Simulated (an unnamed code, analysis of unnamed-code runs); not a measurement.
# A hop of S in MgIn2S4 (Fd-3m), charge 0

Wanted: path and barrier of a jump of S in MgIn2S4 (Fd-3m) at charge 0. The case: V_S hop (3.6 Å), in a cell of 56 host atoms with 1 S taken out.

Calculated with the unnamed code; plane-wave PAW DFT, PBEsol; nudged elastic band between two relaxed defect structures.

Report form: the programs' logs are mostly left out.

## (1) Set-up

The cell holds 55 atoms: 8 Mg, 16 In and 31 S. Its edges and angles: a = 10.758 Å, b = 10.758 Å, c = 10.758 Å, α = 90.0°, β = 90.0°, γ = 90.0°. It derives from MgIn2S4 (space group Fd-3m). Nearest the centre at fractional (0.750, 0.750, 0.368): S32 at 1.79 Å, In20 at 1.90 Å, In24 at 1.90 Å, S36 at 3.10 Å, S48 at 3.10 Å, In12 at 3.23 Å, In16 at 3.23 Å, S28 at 3.36 Å.

The cell's shortest repeat is 10.8 Å.

## (2) Relaxation of the start point, charge 0

The ends come first: from an unrelaxed start the top is counted from too high an energy, and the barrier comes out too low. Small random displacements break the symmetry of the ideal sites, so that the defect can distort if it gains by it.

The input, q0.start/input.yaml:

```yaml
crystal:
  lattice:
    - [10.75817517, 0.0, 0.0]
    - [0.0, 10.75817517, 0.0]
    - [0.0, 0.0, 10.75817517]
  atoms:
    - { symbol: Mg, position: [0.0, 0.0, 0.5] }
    - { symbol: Mg, position: [0.0, 0.5, 0.0] }
    - { symbol: Mg, position: [0.5, 0.0, 0.0] }
    - { symbol: Mg, position: [0.5, 0.5, 0.5] }
    - { symbol: Mg, position: [0.25, 0.25, 0.75] }
    - { symbol: Mg, position: [0.25, 0.75, 0.25] }
    - { symbol: Mg, position: [0.75, 0.25, 0.25] }
    - { symbol: Mg, position: [0.75, 0.75, 0.75] }
[... 43 atom lines left out ...]
    - { symbol: S, position: [0.11769291, 0.38230709, 0.61769291] }
    - { symbol: S, position: [0.11769291, 0.88230709, 0.11769291] }
    - { symbol: S, position: [0.61769291, 0.38230709, 0.11769291] }
    - { symbol: S, position: [0.61769291, 0.88230709, 0.61769291] }
basis:
  ecutwfc: 420
  xc_grid: 2
hamiltonian:
  xc: pbesol
kpoints:
  mp_grid: { grid: [1, 1, 1], shift: [0.25, 0.25, 0.25] }
scf:
  occupations: { method: fixed }
  max_iter: 150
output:
  forces: true
relax:
  f_tol: 0.02
  max_steps: 70
  random_displacement: { amplitude: 0.03, seed: 6464 }
```

On the command line:

```
> dft run input.yaml --threads 32 --pin off --max-ram 84787MiB --backend cuda --events-out ev --progress --plain --runs-dir out --max-vram 78GiB
```

Run time: 9.2 s. Hardware: 1 × NVIDIA GB200 with 32 threads of Arm Neoverse V2, shared host; peak memory 1.2 GiB.

Relaxation path:

```tsv
step	energy less that of the first step (eV)	largest force component (eV/Å)
1	0.0000	0.3495
3	-0.3146	0.1134
5	-0.3345	0.0739
7	-0.3675	0.2670
9	-0.4123	0.1817
11	-0.4818	0.1765
13	-0.5779	0.1589
15	-0.6614	0.3271
17	-0.6978	0.0589
19	-0.7016	0.0243
21	-0.7021	0.0092
```

The atoms that moved most (Å, from the sites as typed, ahead of the random displacement, the mean shift of all atoms taken out):

```tsv
atom	dx	dy	dz	length
In20	-1.132	-0.227	0.222	1.176
In12	0.089	0.037	-0.303	0.318
In24	0.080	0.278	-0.026	0.290
In16	0.101	-0.112	0.119	0.192
In10	-0.023	0.058	-0.169	0.180
S40	-0.016	-0.013	-0.177	0.178
In21	-0.018	0.160	-0.054	0.170
S32	-0.058	-0.133	0.080	0.165
```

Neighbours of S32 at the end:

```tsv
atom	distance (Å)
Mg1	2.487
In24	2.521
In16	2.585
In20	2.891
S36	3.499
S48	3.556
S55	3.676
S38	3.677
S28	3.683
```

This step gave:

```yaml
free_energy: -131179.3051 eV
r_m_s_move_of_the_farther_half_of_the_atoms: 0.07160 Å
largest_move_from_the_ideal_geometry_of_this_structure_a_common_shift_of_the_far_atoms_taken_out: 1.194 Å
```

The relaxation gained 0.702 eV and ended with a largest force component of 0.0092 eV/Å.

## (3) Relaxation of the end point, charge 0

The end point is relaxed in the same cell and settings, so that the two energies compare. Atoms more than 3.2 Å from the middle of the hop start where the first relaxation left them, the nearer ones on or close to their ideal places, with small random displacements.

The input, q0.end/input.yaml:

```yaml
crystal:
  lattice:
    - [10.75817517, 0.0, 0.0]
    - [0.0, 10.75817517, 0.0]
    - [0.0, 0.0, 10.75817517]
  atoms:
    - { symbol: Mg, position: [-0.00371313, -0.00133572, 0.49600613] }
    - { symbol: Mg, position: [-0.00331337, 0.50347017, 0.00176449] }
[... 1 atom line left out ...]
    - { symbol: Mg, position: [0.50696796, 0.50252847, 0.49742252] }
[... 3 atom lines left out ...]
    - { symbol: Mg, position: [0.75655235, 0.75264702, 0.74721498] }
[... 3 atom lines left out ...]
    - { symbol: In, position: [0.63218595, 0.62832817, 0.09680464] }
[... 3 atom lines left out ...]
    - { symbol: In, position: [0.88331992, 0.8644691, 0.13603181] }
[... 3 atom lines left out ...]
    - { symbol: In, position: [0.875, 0.625, 0.375] }
[... 3 atom lines left out ...]
    - { symbol: In, position: [0.625, 0.875, 0.375] }
[... 3 atom lines left out ...]
    - { symbol: S, position: [0.87932379, 0.61429401, 0.61765853] }
[... 3 atom lines left out ...]
    - { symbol: S, position: [0.632116, 0.632116, 0.367884] }
[... 3 atom lines left out ...]
    - { symbol: S, position: [0.86769291, 0.63230709, 0.13230709] }
[... 11 atom lines left out ...]
    - { symbol: S, position: [0.63230709, 0.86769291, 0.13230709] }
[... 6 atom lines left out ...]
    - { symbol: S, position: [0.61936377, 0.88259605, 0.61493875] }
basis:
  ecutwfc: 420
  xc_grid: 2
hamiltonian:
  xc: pbesol
kpoints:
  mp_grid: { grid: [1, 1, 1], shift: [0.25, 0.25, 0.25] }
scf:
  occupations: { method: fixed }
  max_iter: 150
output:
  forces: true
relax:
  f_tol: 0.02
  max_steps: 70
  random_displacement: { amplitude: 0.01, seed: 6464 }
```

Wall time 6.2 s (1 × NVIDIA GB200 with 32 threads); peak memory 1.3 GiB.

Relaxation path:

```tsv
step	energy less that of the first step (eV)	largest force component (eV/Å)
1	0.0000	0.9852
3	-0.6289	0.2483
5	-0.7440	0.2190
7	-0.8579	0.3047
9	-0.9412	0.3064
11	-0.9730	0.0947
13	-0.9850	0.0161
```

The atoms that moved most (Å, from the sites as typed, ahead of the random displacement):

```tsv
atom	dx	dy	dz	length
In16	0.138	0.333	1.009	1.071
In20	-0.016	-0.273	-0.091	0.288
In24	-0.265	-0.024	-0.089	0.280
S42	-0.245	0.007	0.012	0.245
In12	0.046	0.079	0.195	0.216
S39	0.033	-0.187	-0.055	0.198
In21	0.073	-0.164	0.024	0.181
S48	0.143	0.076	0.048	0.169
```

Neighbours of S32 at the end:

```tsv
atom	distance (Å)
Mg4	2.490
In20	2.582
In24	2.582
In12	2.673
S48	3.547
S36	3.547
S28	3.729
S55	3.730
S26	3.766
S54	3.766
```

Read from the output:

```yaml
free_energy: -131179.3014 eV
r_m_s_move_of_the_farther_half_of_the_atoms: 0.06818 Å
largest_move_from_the_ideal_geometry_of_this_structure_a_common_shift_of_the_far_atoms_taken_out: 1.193 Å
```

The relaxation gained 0.985 eV and ended with a largest force component of 0.016 eV/Å. The end lies 0.004 eV above the start.

## (4) Nudged elastic band, charge 0

5 movable images are laid between the ends on a pair-potential path, which keeps atoms from colliding in the first guess. Each image feels the true force across the path and a spring force along it. The highest image is set to climb to the top of the path.

This step: plane-wave PAW DFT, PBEsol; nudged elastic band between two relaxed defect structures.

The input, q0.neb/input.yaml:

```yaml
crystal:
  lattice:
    - [10.75817517, 0.0, 0.0]
    - [0.0, 10.75817517, 0.0]
    - [0.0, 0.0, 10.75817517]
  atoms:
    - { symbol: Mg, position: [-0.00221532, -0.00118437, 0.49585397] }
    - { symbol: Mg, position: [-0.00181556, 0.50362151, 0.00161233] }
    - { symbol: Mg, position: [0.49915481, -0.00266895, 0.00256649] }
    - { symbol: Mg, position: [0.50846577, 0.50267982, 0.49727036] }
    - { symbol: Mg, position: [0.24914758, 0.25075515, 0.74892273] }
    - { symbol: Mg, position: [0.25843054, 0.74575667, 0.25318082] }
    - { symbol: Mg, position: [0.7575644, 0.25234092, 0.24684836] }
    - { symbol: Mg, position: [0.75805016, 0.75279836, 0.74706281] }
    - { symbol: In, position: [0.12735263, 0.12485058, 0.12705241] }
    - { symbol: In, position: [0.12323525, 0.63040689, 0.60915389] }
    - { symbol: In, position: [0.62746564, 0.12574277, 0.62835567] }
    - { symbol: In, position: [0.63368376, 0.62847952, 0.09665247] }
    - { symbol: In, position: [0.37836494, 0.37608387, 0.12622601] }
    - { symbol: In, position: [0.3779087, 0.87396323, 0.62407475] }
    - { symbol: In, position: [0.88137774, 0.37240845, 0.6274582] }
    - { symbol: In, position: [0.88481773, 0.86462045, 0.13587965] }
    - { symbol: In, position: [0.37198937, 0.12956269, 0.37816176] }
    - { symbol: In, position: [0.37107247, 0.62168004, 0.87014944] }
    - { symbol: In, position: [0.87744629, 0.12059608, 0.87955574] }
    - { symbol: In, position: [0.77016482, 0.60387357, 0.39546849] }
    - { symbol: In, position: [0.12371854, 0.38992081, 0.3698694] }
    - { symbol: In, position: [0.12684613, 0.87303406, 0.87528095] }
    - { symbol: In, position: [0.62723204, 0.37152592, 0.87420691] }
    - { symbol: In, position: [0.63281117, 0.90081887, 0.37244366] }
    - { symbol: S, position: [0.38494524, 0.11731066, 0.61941218] }
    - { symbol: S, position: [0.39351139, 0.61827232, 0.1166558] }
    - { symbol: S, position: [0.88525673, 0.1105334, 0.12190432] }
    - { symbol: S, position: [0.88082159, 0.61444535, 0.61750636] }
    - { symbol: S, position: [0.37048358, 0.37246778, 0.36798193] }
    - { symbol: S, position: [0.36989976, 0.86513459, 0.86712161] }
    - { symbol: S, position: [0.8694239, 0.36413529, 0.87104607] }
    - { symbol: S, position: [0.86271954, 0.85534946, 0.37495791] }
    - { symbol: S, position: [0.37025245, 0.13300195, 0.13482258] }
    - { symbol: S, position: [0.3701827, 0.63210851, 0.62697976] }
    - { symbol: S, position: [0.86935435, 0.1292087, 0.63595284] }
    - { symbol: S, position: [0.86334516, 0.62534504, 0.1449745] }
    - { symbol: S, position: [0.12030086, 0.1161718, 0.88394028] }
    - { symbol: S, position: [0.11474607, 0.62449221, 0.37445397] }
    - { symbol: S, position: [0.61729682, 0.13272668, 0.383483] }
    - { symbol: S, position: [0.61657116, 0.61650153, 0.86574954] }
    - { symbol: S, position: [0.38452916, 0.38056527, 0.88238741] }
    - { symbol: S, position: [0.3928248, 0.88274358, 0.38114876] }
    - { symbol: S, position: [0.88089986, 0.38202673, 0.38456373] }
    - { symbol: S, position: [0.88482582, 0.87827663, 0.88947646] }
    - { symbol: S, position: [0.13492906, 0.36867024, 0.12907026] }
    - { symbol: S, position: [0.13443792, 0.87068212, 0.63061361] }
    - { symbol: S, position: [0.63546845, 0.36723419, 0.63239084] }
    - { symbol: S, position: [0.63563085, 0.86477793, 0.13493457] }
    - { symbol: S, position: [0.13172779, 0.13857632, 0.36896909] }
    - { symbol: S, position: [0.1310626, 0.63145287, 0.86165427] }
    - { symbol: S, position: [0.633847, 0.12914825, 0.87099251] }
    - { symbol: S, position: [0.12113821, 0.38561382, 0.61501979] }
    - { symbol: S, position: [0.12469049, 0.88066767, 0.12023544] }
    - { symbol: S, position: [0.62134126, 0.3864566, 0.11791886] }
    - { symbol: S, position: [0.62086157, 0.88274739, 0.61478658] }
basis:
  ecutwfc: 420
  xc_grid: 2
hamiltonian:
  xc: pbesol
kpoints:
  mp_grid: { grid: [1, 1, 1], shift: [0.25, 0.25, 0.25] }
scf:
  occupations: { method: fixed }
  max_iter: 150
output:
  forces: true
neb:
  images: 5
  f_tol: 0.04
  climbing: true
  initial_path: idpp
  max_iterations: 45
  order_check: false
  final_atoms:
    - { symbol: Mg, position: [0.00109299, -0.00020914, 0.49506645] }
    - { symbol: Mg, position: [-0.0013126, 0.50278187, 0.00410147] }
[... 1 atom line left out ...]
    - { symbol: Mg, position: [0.50532954, 0.50404727, 0.50200139] }
[... 3 atom lines left out ...]
    - { symbol: Mg, position: [0.75619626, 0.75486811, 0.74353764] }
[... 3 atom lines left out ...]
    - { symbol: In, position: [0.63782518, 0.63642858, 0.11708976] }
[... 3 atom lines left out ...]
    - { symbol: In, position: [0.89747444, 0.89612184, 0.23197879] }
[... 3 atom lines left out ...]
    - { symbol: In, position: [0.8749079, 0.60036099, 0.3687203] }
[... 3 atom lines left out ...]
    - { symbol: In, position: [0.60173941, 0.87353407, 0.36884576] }
[... 3 atom lines left out ...]
    - { symbol: S, position: [0.88384488, 0.61810282, 0.60884219] }
[... 3 atom lines left out ...]
    - { symbol: S, position: [0.63762744, 0.63624625, 0.36557844] }
[... 3 atom lines left out ...]
    - { symbol: S, position: [0.8768535, 0.64562799, 0.13885639] }
[... 11 atom lines left out ...]
    - { symbol: S, position: [0.64698209, 0.87548047, 0.13895053] }
[... 6 atom lines left out ...]
    - { symbol: S, position: [0.61937896, 0.88252889, 0.60896913] }
```

Run time: 32 s. Hardware: 1 × NVIDIA GB200 with 32 threads; peak memory 2 GiB.

Images along the path:

```tsv
image	path (Å)	energy (eV)	S32: x, y, z (Å)
0	0.000	0.0000	9.281, 9.202, 4.034
1	1.709	0.1812	9.340, 9.295, 4.027
2	3.417	0.8437	9.075, 9.068, 4.271
3	5.126	1.6688	8.342, 8.334, 5.026
4	6.517	1.4294	7.455, 7.444, 4.821
5	7.909	0.6731	6.975, 6.964, 4.025
6	9.300	0.0037	6.860, 6.845, 3.933
```

Numbers from this step:

* free energy: -131177.6363 eV
* barrier forward: 1.669 eV
* barrier backward: 1.665 eV
* end less start: 0.003737 eV
* hop length: 3.381 Å

Track of the atom that was set to move:

```tsv
image	x (Å)	y (Å)	z (Å)	nearest neighbour	distance (Å)
0	9.281	9.202	4.034	Mg	2.487
1	9.34	9.295	4.027	Mg	2.438
2	9.075	9.068	4.271	Mg	2.495
3	8.342	8.334	5.026	In	2.459
4	7.455	7.444	4.821	In	2.435
5	6.975	6.964	4.025	In	2.513
6	6.86	6.845	3.933	Mg	2.49
```

The band met its tolerance of 0.04 eV/Å after 21 iterations, with image 3 on top (the start counts as 0). S32, which moves farthest between the ends, has 1 Mg at 2.49 Å and 2 In at 2.52 to 2.58 Å nearest at the start and 2 In at 2.46 Å and 1 Mg at 2.62 Å at the top. In at least one step between neighbouring images a covalent bond changes partner or an atom goes far. The images sample such a step coarsely, so the top may lie higher.

## (5) Single point at the start point, PBEsol, denser k-mesh

Three single points on a mesh of more k-points (start, top, end) test the sampling. The start is shown; top and end are run alike.

This step: plane-wave PAW DFT, PBEsol; single point of a defect supercell on a structure of the PBEsol path.

The input, q0.start.mesh/input.yaml:

```yaml
crystal:
  lattice:
    - [10.75817517, 0.0, 0.0]
    - [0.0, 10.75817517, 0.0]
    - [0.0, 0.0, 10.75817517]
  atoms:
    - { symbol: Mg, position: [-0.00221532, -0.00118437, 0.49585397] }
    - { symbol: Mg, position: [-0.00181556, 0.50362151, 0.00161233] }
[... 1 atom line left out ...]
    - { symbol: Mg, position: [0.50846577, 0.50267982, 0.49727036] }
[... 3 atom lines left out ...]
    - { symbol: Mg, position: [0.75805016, 0.75279836, 0.74706281] }
[... 3 atom lines left out ...]
    - { symbol: In, position: [0.63368376, 0.62847952, 0.09665247] }
[... 3 atom lines left out ...]
    - { symbol: In, position: [0.88481773, 0.86462045, 0.13587965] }
[... 3 atom lines left out ...]
    - { symbol: In, position: [0.77016482, 0.60387357, 0.39546849] }
[... 3 atom lines left out ...]
    - { symbol: In, position: [0.63281117, 0.90081887, 0.37244366] }
[... 3 atom lines left out ...]
    - { symbol: S, position: [0.88082159, 0.61444535, 0.61750636] }
[... 3 atom lines left out ...]
    - { symbol: S, position: [0.86271954, 0.85534946, 0.37495791] }
[... 3 atom lines left out ...]
    - { symbol: S, position: [0.86334516, 0.62534504, 0.1449745] }
[... 11 atom lines left out ...]
    - { symbol: S, position: [0.63563085, 0.86477793, 0.13493457] }
[... 6 atom lines left out ...]
    - { symbol: S, position: [0.62086157, 0.88274739, 0.61478658] }
basis:
  ecutwfc: 420
  xc_grid: 2
hamiltonian:
  xc: pbesol
kpoints:
  mp_grid: { grid: [2, 2, 2], shift: [0.5, 0.5, 0.5] }
scf:
  occupations: { method: fixed }
  max_iter: 150
output:
  forces: true
  eigenvalues: true
checkpoint:
  write: "../q0.start.mesh.run"
  compress: false
  write_wavefunctions: false
  write_every: 100000
```

It took 2 s on 1 × NVIDIA GB200 with 32 threads; peak memory 1.1 GiB; 4.8 s of CPU time.

This step gave:

```yaml
free_energy: -131179.2969 eV
```

## (6) Barrier from single points, PBEsol, denser k-mesh

Analysis of the runs above: barrier from PBEsol single points on the PBEsol path.

It gives:

* barrier forward: 1.699 eV
* barrier backward: 1.698 eV
* end less start: 5.53e-4 eV

This gives 1.699 eV against the band's 1.669 eV (backward 1.698 against 1.665 eV). This mesh holds only the band's own point and its sign variants, so it tests the average over those and no finer sampling.

## (7) Single point at the start point, LDA

Three single points with LDA show how much the barrier depends on that choice; lattice and path are kept. The start is shown; top and end are run alike.

This step: plane-wave PAW DFT, LDA; single point of a defect supercell on a structure of the PBEsol path.

q0.start.lda/input.yaml, as its differences from q0.start.mesh/input.yaml of step 5:

```diff
@@ -34,5 +34,5 @@
 hamiltonian:
-  xc: pbesol
+  xc: lda
 kpoints:
-  mp_grid: { grid: [2, 2, 2], shift: [0.5, 0.5, 0.5] }
+  mp_grid: { grid: [1, 1, 1], shift: [0.25, 0.25, 0.25] }
 scf:
@@ -44,3 +44,3 @@
 checkpoint:
-  write: "../q0.start.mesh.run"
+  write: "../q0.start.lda.run"
   compress: false
```

Wall time 1.2 s (1 × NVIDIA GB200 with 32 threads); peak memory 1.3 GiB.

This step gave:

* free energy: -129527.5084 eV

## (8) Barrier from single points, LDA

Analysis of the runs above: barrier from LDA single points on the PBEsol path.

It gives:

- barrier forward: 1.639 eV
- barrier backward: 1.636 eV
- end less start: 0.002703 eV

This gives 1.639 eV against the band's 1.669 eV.

## (9) What came out

```
barrier forward                                   : 1.67 eV (in doubt, see below)
barrier backward                                  : 1.67 eV
end less start                                    : 0.00 eV
hop length                                        : 3.38 Å
band iterations, as the log counts them           : 21
barrier from single points, PBEsol, denser k-mesh : 1.70 eV (in doubt, see below)
barrier from single points, LDA                   : 1.64 eV (in doubt, see below)
```

**Reading.** The top of the band lies 1.67 eV above the start and 1.67 eV above the end. In at least one step between neighbouring images a covalent bond changes partner or an atom goes far. The images sample such a step coarsely, so the top may lie higher. Across functionals on this path (PBEsol 1.669 and LDA 1.639 eV) the forward values spread by 0.030 eV. The order of the top as a saddle was not checked for all atoms, so a bent path could be lower. Keep in mind: one k-point off the zone centre stands for the whole zone; spin–orbit coupling, which can matter with heavy atoms, is left out.

[Logs are printed without paths, hosts, clocks, repeated set-up lines and the standing remarks that a program may print on its own settings, such as how far it seeks lower states.]

[Hosts, paths, dates, database ids (printed as entryN), source tags and the programs' standing remarks are cut or masked in the printed files.]
